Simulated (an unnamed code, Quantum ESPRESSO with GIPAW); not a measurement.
**Shieldings and field gradients in SiO2**

The task is to compute the NMR parameters of SiO2 site by site.

Program: Quantum ESPRESSO with GIPAW 8.0dev (patched build). Level of theory: DFT, PBEsol, plane-wave PAW (pslibrary 1.0.0 recipes), scalar-relativistic, GIPAW; a patched development version of the program. Results are calculated unless marked as measured.

## (1) The starting structure

Symmetry: I4/mmm, No. 139, tetragonal system. The conventional cell has a = 8.944 Å, b = 8.944 Å, c = 5.224 Å, α = 90.00°, β = 90.00°, γ = 90.00°. Nearest to Si lie 4 O at 1.60 to 1.61 Å. Nearest to O lie 2 Si at 1.61 Å. O has 2 Si at 1.60 Å nearest. Farther neighbours and most contacts between anions are not listed.

As a file:

```cif
data_structure
_symmetry_space_group_name_H-M 'I4/mmm'
_symmetry_Int_Tables_number 139
_cell_length_a 8.9441
_cell_length_b 8.9441
_cell_length_c 5.2235
_cell_angle_alpha 90.000
_cell_angle_beta 90.000
_cell_angle_gamma 90.000
_cell_volume 417.87
loop_
_atom_site_label
_atom_site_type_symbol
_atom_site_symmetry_multiplicity
_atom_site_Wyckoff_symbol
_atom_site_fract_x
_atom_site_fract_y
_atom_site_fract_z
_atom_site_occupancy
Si1 Si 8 h 0.82316 0.82316 0.00000 1
O1 O 8 i 0.29009 0.50000 0.50000 1
O2 O 8 f 0.75000 0.75000 0.25000 1
```

The cell is a computed entry of the Materials Project; it need not be the form that is stable at ambient conditions.

This structure had its atoms relaxed beforehand (DFT, PBEsol, plane-wave PAW (pslibrary 1.0.0 recipes), Quantum ESPRESSO with GIPAW), starting from the database entry, since shieldings follow bond lengths closely.

## (2) The SCF step

GIPAW is a response on top of the ground state, so the wavefunctions come first. Their errors pass straight into the induced current, hence the tight threshold. No empty states are asked for: the response is solved without them. The mesh has a spacing of 0.35 Å⁻¹ at most. The PAW files were made with ld1.x from the pslibrary 1.0.0 recipes, with GIPAW reconstruction switched on.

File run_scf.py:

```python
from ase import Atoms
from ase.calculators.espresso import Espresso, EspressoProfile

atoms = Atoms(
    ['Si', 'Si', 'Si', 'Si', 'O', 'O', 'O', 'O', 'O', 'O', 'O', 'O'],
    cell=[
        [-4.47204052, 4.47204052, 2.61177035],
        [4.47204052, -4.47204052, 2.61177035],
        [4.47204052, 4.47204052, -2.61177035],
    ],
    scaled_positions=[
        [0.82316328, 0.82316328, 0.64632657],
        [0.17683672, 0.82316328, 0.00000000],
        [0.82316328, 0.17683672, 0.00000000],
        [0.17683672, 0.17683672, 0.35367343],
        [-0.00000000, 0.79009350, 0.79009350],
        [0.20990650, -0.00000000, 0.20990650],
        [0.79009350, -0.00000000, 0.79009350],
        [-0.00000000, 0.20990650, 0.20990650],
        [0.00000000, 0.00000000, 0.50000000],
        [0.50000000, -0.00000000, -0.00000000],
        [-0.00000000, 0.50000000, 0.00000000],
        [0.50000000, 0.50000000, 0.50000000],
    ],
    pbc=True,
)
atoms.calc = Espresso(
    profile=EspressoProfile(command='mpirun -np 4 pw.x -nk 4', pseudo_dir='./'),
    pseudopotentials={
        'Si': 'Si.pbesol-n-kjpaw_psl.1.0.0-gipaw.UPF',
        'O': 'O.pbesol-n-kjpaw_psl.1.0.0-gipaw.UPF',
    },
    input_data={
        'control': {'calculation': 'scf', 'prefix': 'x', 'outdir': './tmp/'},
        'system': {'ecutwfc': 55, 'ecutrho': 330, 'nbnd': 32},
        'electrons': {'conv_thr': 1.0e-10, 'mixing_beta': 0.7, 'electron_maxstep': 100},
    },
    kpts=(4, 4, 4),
    koffset=(0, 0, 0),
)
print('energy', atoms.get_potential_energy(), 'eV')
```

ASE writes espresso.pwi from it and starts pw.x, whose log goes to espresso.pwo.

File espresso.pwi:

```
&CONTROL
   calculation      = 'scf'
   outdir           = './tmp/'
   prefix           = 'x'
   pseudo_dir       = './'
/
&SYSTEM
   nbnd             = 32
   ecutwfc          = 55
   ecutrho          = 330
   ntyp             = 2
   nat              = 12
   ibrav            = 0
/
&ELECTRONS
   electron_maxstep = 100
   conv_thr         = 1e-10
   mixing_beta      = 0.7
/
&IONS
/
&CELL
/
&FCP
/
&RISM
/
ATOMIC_SPECIES
Si 28.085 Si.pbesol-n-kjpaw_psl.1.0.0-gipaw.UPF
O 15.999 O.pbesol-n-kjpaw_psl.1.0.0-gipaw.UPF

K_POINTS automatic
4 4 4  0 0 0

CELL_PARAMETERS angstrom
-4.47204052000000 4.47204052000000 2.61177035000000
4.47204052000000 -4.47204052000000 2.61177035000000
4.47204052000000 4.47204052000000 -2.61177035000000

ATOMIC_POSITIONS angstrom
Si 2.8903986102 2.8903986102 2.6117703239  
Si 2.8903985655 -2.8903985655 2.6117703500  
Si -2.8903985655 2.8903985655 2.6117703500  
Si 1.5816419098 1.5816419098 0.0000000261  
O 7.0666602932 -0.0000000000 -0.0000000000  
O 0.0000000000 1.8774207468 -0.0000000000  
O -0.0000000000 7.0666602932 -0.0000000000  
O 1.8774207468 0.0000000000 -0.0000000000  
O 2.2360202600 2.2360202600 -1.3058851750  
O -2.2360202600 2.2360202600 1.3058851750  
O 2.2360202600 -2.2360202600 1.3058851750  
O 2.2360202600 2.2360202600 1.3058851750
```

Run with:

```
$ python run_scf.py
```

What it wrote:

```text
Warning: card &CELL ignored
Warning: card &FCP ignored
Warning: card &RISM ignored

     using ibrav=0 with symmetry is DISCOURAGED, use correct ibrav instead

     bravais-lattice index     =            0
     lattice parameter (alat)  =      12.9304  a.u.
     unit-cell volume          =    1409.9478 (a.u.)^3
     number of atoms/cell      =           12
     number of atomic types    =            2
     number of electrons       =        64.00
     number of Kohn-Sham states=           32
     kinetic-energy cutoff     =      55.0000  Ry
     charge density cutoff     =     330.0000  Ry
     scf convergence threshold =      1.0E-10
     mixing beta               =       0.7000
     number of iterations used =            8  plain     mixing
     Exchange-correlation= SLA-PW-PSX-PSC
                           (   1   4  10   8   0   0   0)
[...]
Si                4.00    28.08500     Si( 1.00)
     O                 6.00    15.99900     O ( 1.00)

     16 Sym. Ops., with inversion, found
[...]
number of k points=    13
[...]
Dense  grid:   142805 G-vectors     FFT dimensions: (  75,  75,  75)

     Smooth grid:    77707 G-vectors     FFT dimensions: (  64,  64,  64)

     Check: negative core charge=   -0.000003

     Initial potential from superposition of free atoms

     starting charge      63.9978, renormalised to      64.0000
     Starting wfcs are   48 randomized atomic wfcs

     Self-consistent Calculation

     iteration #  1     ecut=    55.00 Ry     beta= 0.70
     Davidson diagonalization with overlap
     ethr =  1.00E-02,  avg # of iterations =  2.0

     total energy              =    -510.45946119 Ry
     estimated scf accuracy    <       3.83005283 Ry

     iteration #  2     ecut=    55.00 Ry     beta= 0.70
     Davidson diagonalization with overlap
     ethr =  5.98E-03,  avg # of iterations =  6.8

     total energy              =    -512.86861758 Ry
     estimated scf accuracy    <       1.33076950 Ry

     iteration #  3     ecut=    55.00 Ry     beta= 0.70
     Davidson diagonalization with overlap
     ethr =  2.08E-03,  avg # of iterations =  3.4

     total energy              =    -512.82809925 Ry
     estimated scf accuracy    <       0.39208489 Ry

[...]
c_bands:  1 eigenvalues not converged
     c_bands: 7 eigenvalues not converged on the other pools
[...]
c_bands:  1 eigenvalues not converged
     c_bands: 2 eigenvalues not converged on the other pools
[...]
c_bands: 5 eigenvalues not converged on the other pools
[...]
c_bands:  2 eigenvalues not converged
     c_bands: 6 eigenvalues not converged on the other pools
[...]
total energy              =    -513.18098888 Ry
[...]
iteration # 43     ecut=    55.00 Ry     beta= 0.70
     Davidson diagonalization with overlap
     ethr =  1.12E-12,  avg # of iterations =  7.8

     total energy              =    -513.18098888 Ry
     estimated scf accuracy    <          2.2E-10 Ry

     iteration # 44     ecut=    55.00 Ry     beta= 0.70
     Davidson diagonalization with overlap
     ethr =  3.39E-13,  avg # of iterations =  6.5

     End of self-consistent calculation
     [one-electron energies left out]

!    total energy              =    -513.18098888 Ry
     total all-electron energy =     -3517.607965 Ry
     estimated scf accuracy    <          4.3E-11 Ry

     The total energy is the sum of the following terms:
     one-electron contribution =    -248.64978073 Ry
     hartree contribution      =     153.92560586 Ry
     xc contribution           =     -84.94328186 Ry
     ewald contribution        =    -121.95276528 Ry
     one-center paw contrib.   =    -211.56076688 Ry

     convergence has been achieved in  44 iterations
[...]
JOB DONE.
```

Run time: 5.5 min. Hardware: 4 MPI ranks of Arm Neoverse V1, shared host; peak memory 1.2 GiB; 22 min of CPU time.

It converged in 44 cycles to an estimated accuracy of 4e-11 Ry, on 13 irreducible k-points.

## (3) GIPAW: job nmr

A uniform field breaks periodicity, so gipaw.x applies it as a wave of small q and takes the limit. It solves for the first-order states, builds the induced current and gets the field at each nucleus by Biot–Savart; the PAW spheres add what the smooth waves miss near the nuclei. pawproj makes the reconstruction use the PAW data sets' own projectors.

File nmr.in:

```
&inputgipaw
  job = 'nmr'
  prefix = 'x'
  tmp_dir = './tmp/'
  restart_mode = 'from_scratch'
  verbosity = 'low'
  q_gipaw = 0.01
  spline_ps = .true.
  conv_threshold = 1.0d-11
  use_nmr_macroscopic_shape = .false.
  pawproj(1) = .true.
  pawproj(2) = .true.
/
```

Run with:

```
$ mpirun -np 4 gipaw.x -in nmr.in > nmr.out
```

What it wrote:

```text
[banner, memory and clock lines left out]
[a note of our patched build left out]

     Parallelizing q-star over 1 images

     IMPORTANT: XC functional enforced from input :
     Exchange-correlation= PBESOL
                           (   1   4  10   8   0   0   0)
     Any further DFT definition will be discarded
     Please, verify this is what you really want

     Check: negative core charge=   -0.000003
[...]
alpha_pv=     38.8575 eV

     spline_ps is .false., expect some extrapolation errors

     q-space interpolation up to    66.00 Rydberg

     GIPAW job: nmr
     NMR macroscopic correction: no
[...]
Computing the magnetic susceptibility     isolve=0    ethr=  0.1000E-10
     Starting from scratch
     k-point #    1 of    13      pool #  1    cpu time:       1.5
[...]
End of magnetic susceptibility calculation

     f-sum rule (1st term):
           -60.2287         -0.0000         -0.0000
            -0.0000        -60.2287         -0.0000
            -0.0000         -0.0000        -60.2327

     f-sum rule (2nd term):
            -1.3850         -0.0000          0.0000
             0.0000         -1.3850          0.0000
             0.0000          0.0000         -1.3845

     f-sum rule (should be   -61.6104):
           -61.6137         -0.0000         -0.0000
            -0.0000        -61.6137         -0.0000
            -0.0000         -0.0000        -61.6173

[... susceptibilities left out ...]
     Contributions to the NMR chemical shifts: -------------------------------

     Macroscopic shape contribution in ppm:                    0.00
             0.0000          0.0000          0.0000
             0.0000          0.0000          0.0000
             0.0000          0.0000          0.0000

     Core contribution in ppm:

     Atom  1  Si  pos: (  0.422419  0.422419  0.381699)  core sigma:         836.91
     Atom  2  Si  pos: (  0.422419 -0.422419  0.381699)  core sigma:         836.91
     Atom  3  Si  pos: ( -0.422419  0.422419  0.381699)  core sigma:         836.91
     Atom  4  Si  pos: (  0.231150  0.231150  0.000000)  core sigma:         836.91
     Atom  5  O   pos: (  1.032762 -0.000000 -0.000000)  core sigma:         270.50
     Atom  6  O   pos: (  0.000000  0.274377 -0.000000)  core sigma:         270.50
     Atom  7  O   pos: ( -0.000000  1.032762 -0.000000)  core sigma:         270.50
     Atom  8  O   pos: (  0.274377  0.000000 -0.000000)  core sigma:         270.50
     Atom  9  O   pos: (  0.326785  0.326785 -0.190849)  core sigma:         270.50
     Atom 10  O   pos: ( -0.326785  0.326785  0.190849)  core sigma:         270.50
     Atom 11  O   pos: (  0.326785 -0.326785  0.190849)  core sigma:         270.50
     Atom 12  O   pos: (  0.326785  0.326785  0.190849)  core sigma:         270.50

     Bare contribution in ppm:

     Atom  1  Si  pos: (  0.422419  0.422419  0.381699)  bare sigma:         -24.42
[...]
Atom  2  Si  pos: (  0.422419 -0.422419  0.381699)  bare sigma:         -24.42
[...]
Atom  3  Si  pos: ( -0.422419  0.422419  0.381699)  bare sigma:         -24.42
[...]
Atom  4  Si  pos: (  0.231150  0.231150  0.000000)  bare sigma:         -24.42
[...]
Atom  5  O   pos: (  1.032762 -0.000000 -0.000000)  bare sigma:          62.87
[...]
Atom  6  O   pos: (  0.000000  0.274377 -0.000000)  bare sigma:          62.87
[...]
Atom  7  O   pos: ( -0.000000  1.032762 -0.000000)  bare sigma:          62.87
[...]
Atom  8  O   pos: (  0.274377  0.000000 -0.000000)  bare sigma:          62.87
[...]
Atom  9  O   pos: (  0.326785  0.326785 -0.190849)  bare sigma:          64.91
[...]
Atom 10  O   pos: ( -0.326785  0.326785  0.190849)  bare sigma:          64.91
[...]
Atom 11  O   pos: (  0.326785 -0.326785  0.190849)  bare sigma:          64.91
[...]
Atom 12  O   pos: (  0.326785  0.326785  0.190849)  bare sigma:          64.91
[...]
Diamagnetic contribution in ppm:

     Atom  1  Si  pos: (  0.422419  0.422419  0.381699)  dia sigma:           1.90
[...]
Atom  2  Si  pos: (  0.422419 -0.422419  0.381699)  dia sigma:           1.90
[...]
Atom  3  Si  pos: ( -0.422419  0.422419  0.381699)  dia sigma:           1.90
[...]
Atom  4  Si  pos: (  0.231150  0.231150  0.000000)  dia sigma:           1.90
[...]
Atom  5  O   pos: (  1.032762 -0.000000 -0.000000)  dia sigma:          18.66
[...]
Atom  6  O   pos: (  0.000000  0.274377 -0.000000)  dia sigma:          18.66
[...]
Atom  7  O   pos: ( -0.000000  1.032762 -0.000000)  dia sigma:          18.66
[...]
Atom  8  O   pos: (  0.274377  0.000000 -0.000000)  dia sigma:          18.66
[...]
Atom  9  O   pos: (  0.326785  0.326785 -0.190849)  dia sigma:          18.80
[...]
Atom 10  O   pos: ( -0.326785  0.326785  0.190849)  dia sigma:          18.80
[...]
Atom 11  O   pos: (  0.326785 -0.326785  0.190849)  dia sigma:          18.80
[...]
Atom 12  O   pos: (  0.326785  0.326785  0.190849)  dia sigma:          18.80
[...]
Paramagnetic contribution in ppm:

     Atom  1  Si  pos: (  0.422419  0.422419  0.381699)  para sigma:        -364.27
[...]
Atom  2  Si  pos: (  0.422419 -0.422419  0.381699)  para sigma:        -364.27
[...]
Atom  3  Si  pos: ( -0.422419  0.422419  0.381699)  para sigma:        -364.27
[...]
Atom  4  Si  pos: (  0.231150  0.231150  0.000000)  para sigma:        -364.27
[...]
Atom  5  O   pos: (  1.032762 -0.000000 -0.000000)  para sigma:          67.98
[...]
Atom  6  O   pos: (  0.000000  0.274377 -0.000000)  para sigma:          67.98
[...]
Atom  7  O   pos: ( -0.000000  1.032762 -0.000000)  para sigma:          67.98
[...]
Atom  8  O   pos: (  0.274377  0.000000 -0.000000)  para sigma:          67.98
[...]
Atom  9  O   pos: (  0.326785  0.326785 -0.190849)  para sigma:          72.12
[...]
Atom 10  O   pos: ( -0.326785  0.326785  0.190849)  para sigma:          72.12
[...]
Atom 11  O   pos: (  0.326785 -0.326785  0.190849)  para sigma:          72.12
[...]
Atom 12  O   pos: (  0.326785  0.326785  0.190849)  para sigma:          72.12
[...]
Paramagnetic US occ-occ contribution in ppm:

     Atom  1  Si  pos: (  0.422419  0.422419  0.381699)  para_oo sigma:          -3.90
[...]
Atom  2  Si  pos: (  0.422419 -0.422419  0.381699)  para_oo sigma:          -3.90
[...]
Atom  3  Si  pos: ( -0.422419  0.422419  0.381699)  para_oo sigma:          -3.90
[...]
Atom  4  Si  pos: (  0.231150  0.231150  0.000000)  para_oo sigma:          -3.90
[...]
Atom  5  O   pos: (  1.032762 -0.000000 -0.000000)  para_oo sigma:          -2.19
[...]
Atom  6  O   pos: (  0.000000  0.274377 -0.000000)  para_oo sigma:          -2.19
[...]
Atom  7  O   pos: ( -0.000000  1.032762 -0.000000)  para_oo sigma:          -2.19
[...]
Atom  8  O   pos: (  0.274377  0.000000 -0.000000)  para_oo sigma:          -2.19
[...]
Atom  9  O   pos: (  0.326785  0.326785 -0.190849)  para_oo sigma:          -2.25
[...]
Atom 10  O   pos: ( -0.326785  0.326785  0.190849)  para_oo sigma:          -2.25
[...]
Atom 11  O   pos: (  0.326785 -0.326785  0.190849)  para_oo sigma:          -2.25
[...]
Atom 12  O   pos: (  0.326785  0.326785  0.190849)  para_oo sigma:          -2.25
[...]
Paramagnetic US L_R Q_R contribution in ppm:

     Atom  1  Si  pos: (  0.422419  0.422419  0.381699)  para_lq sigma:           2.85
[...]
Atom  2  Si  pos: (  0.422419 -0.422419  0.381699)  para_lq sigma:           2.85
[...]
Atom  3  Si  pos: ( -0.422419  0.422419  0.381699)  para_lq sigma:           2.85
[...]
Atom  4  Si  pos: (  0.231150  0.231150  0.000000)  para_lq sigma:           2.85
[...]
Atom  5  O   pos: (  1.032762 -0.000000 -0.000000)  para_lq sigma:        -202.44
[...]
Atom  6  O   pos: (  0.000000  0.274377 -0.000000)  para_lq sigma:        -202.44
[...]
Atom  7  O   pos: ( -0.000000  1.032762 -0.000000)  para_lq sigma:        -202.44
[...]
Atom  8  O   pos: (  0.274377  0.000000 -0.000000)  para_lq sigma:        -202.44
[...]
Atom  9  O   pos: (  0.326785  0.326785 -0.190849)  para_lq sigma:        -201.76
[...]
Atom 10  O   pos: ( -0.326785  0.326785  0.190849)  para_lq sigma:        -201.76
[...]
Atom 11  O   pos: (  0.326785 -0.326785  0.190849)  para_lq sigma:        -201.76
[...]
Atom 12  O   pos: (  0.326785  0.326785  0.190849)  para_lq sigma:        -201.76
[...]
Total NMR chemical shifts in ppm: ---------------------------------------
     (adopting the Simpson convention for anisotropy and asymmetry)-----------

     Atom  1  Si  pos: (  0.422419  0.422419  0.381699)  Total sigma:         449.08
           447.5398          0.8094          0.0000
             0.8094        447.5398          0.0000
             0.0000          0.0000        452.1598

     Si      1    anisotropy:      4.62    eta:    0.5256
[...]
Atom  2  Si  pos: (  0.422419 -0.422419  0.381699)  Total sigma:         449.08
[... its tensor is left out ...]
     Atom  3  Si  pos: ( -0.422419  0.422419  0.381699)  Total sigma:         449.08
[... its tensor is left out ...]
     Atom  4  Si  pos: (  0.231150  0.231150  0.000000)  Total sigma:         449.08
[... its tensor is left out ...]
     Atom  5  O   pos: (  1.032762 -0.000000 -0.000000)  Total sigma:         215.39
           184.9650          0.0000         -0.0000
            -0.0000        276.3593         -0.0000
             0.0000          0.0000        184.8500

     O       5    anisotropy:     91.45    eta:    0.0019
[...]
Atom  6  O   pos: (  0.000000  0.274377 -0.000000)  Total sigma:         215.39
[... its tensor is left out ...]
     Atom  7  O   pos: ( -0.000000  1.032762 -0.000000)  Total sigma:         215.39
[... its tensor is left out ...]
     Atom  8  O   pos: (  0.274377  0.000000 -0.000000)  Total sigma:         215.39
[... its tensor is left out ...]
     Atom  9  O   pos: (  0.326785  0.326785 -0.190849)  Total sigma:         222.32
           204.5581         17.9735        -32.0390
            17.9735        204.5581        -32.0390
           -32.5706        -32.5706        257.8390

     O       9    anisotropy:    100.27    eta:    0.0692
[...]
Atom 10  O   pos: ( -0.326785  0.326785  0.190849)  Total sigma:         222.32
[... its tensor is left out ...]
     Atom 11  O   pos: (  0.326785 -0.326785  0.190849)  Total sigma:         222.32
[... its tensor is left out ...]
     Atom 12  O   pos: (  0.326785  0.326785  0.190849)  Total sigma:         222.32
[... its tensor is left out ...]
```

It took 12 min on 4 MPI ranks; peak memory 0.62 GiB.

The f-sum rule is met to 0.0069 of 61.6 (0.01 %). Converged shieldings require that this miss be small, but a small miss does not prove them.

From the symmetric part of each tensor, with principal values σ11 ≤ σ22 ≤ σ33: σ_iso is their mean, the span is σ33 − σ11 and the skew 3(σ_iso − σ22)/span. (gipaw.x prints an anisotropy in another convention.)

```csv
site,atom no.,atoms in cell,σ_iso (ppm),span (ppm),skew
Si,1,4,449.1,5.4,0.40
O(1),5,4,215.4,91.5,1.00
O(2),9,4,222.3,102.6,0.91
```

The macroscopic shape term is switched off. For a spherical sample the valence susceptibility of this run would add about 6 ppm to every site, a rough estimate, since the susceptibility converges slowly and lacks part of the PAW terms. Differences within the crystal don't depend on it, but shieldings of different compounds can't be compared to better than a few ppm without it.

In this run the largest span is that of O(2) (site symmetry 2/m), with principal values 186.6, 191.2 and 289.2 ppm.

How the isotropic values are made up (ppm). The core part is that of the free atom's core; bare is the current of the smooth valence states; the last two are what the PAW spheres add to the diamagnetic and the paramagnetic current:

```csv
site,core,bare,"reconstruction, dia","reconstruction, para"
Si,836.9,-24.4,1.9,-365.3
O(1),270.5,62.9,18.7,-136.6
O(2),270.5,64.9,18.8,-131.9
```

(Continued in part 2 of 2.)

[Banner, clock, file and message-heading lines were taken out of the pw.x and gipaw.x logs.]

[Logs are printed without paths, hosts, clocks, repeated set-up lines and the standing remarks that a program may print on its own settings, such as how far it seeks lower states.]

[Hosts, paths, dates, database ids (printed as entryN), source tags and the programs' standing remarks are cut or masked in the printed files.]

[Where no reference line passes its bar on scatter, no shift is given, so a measured shift of this compound may stand uncompared.]
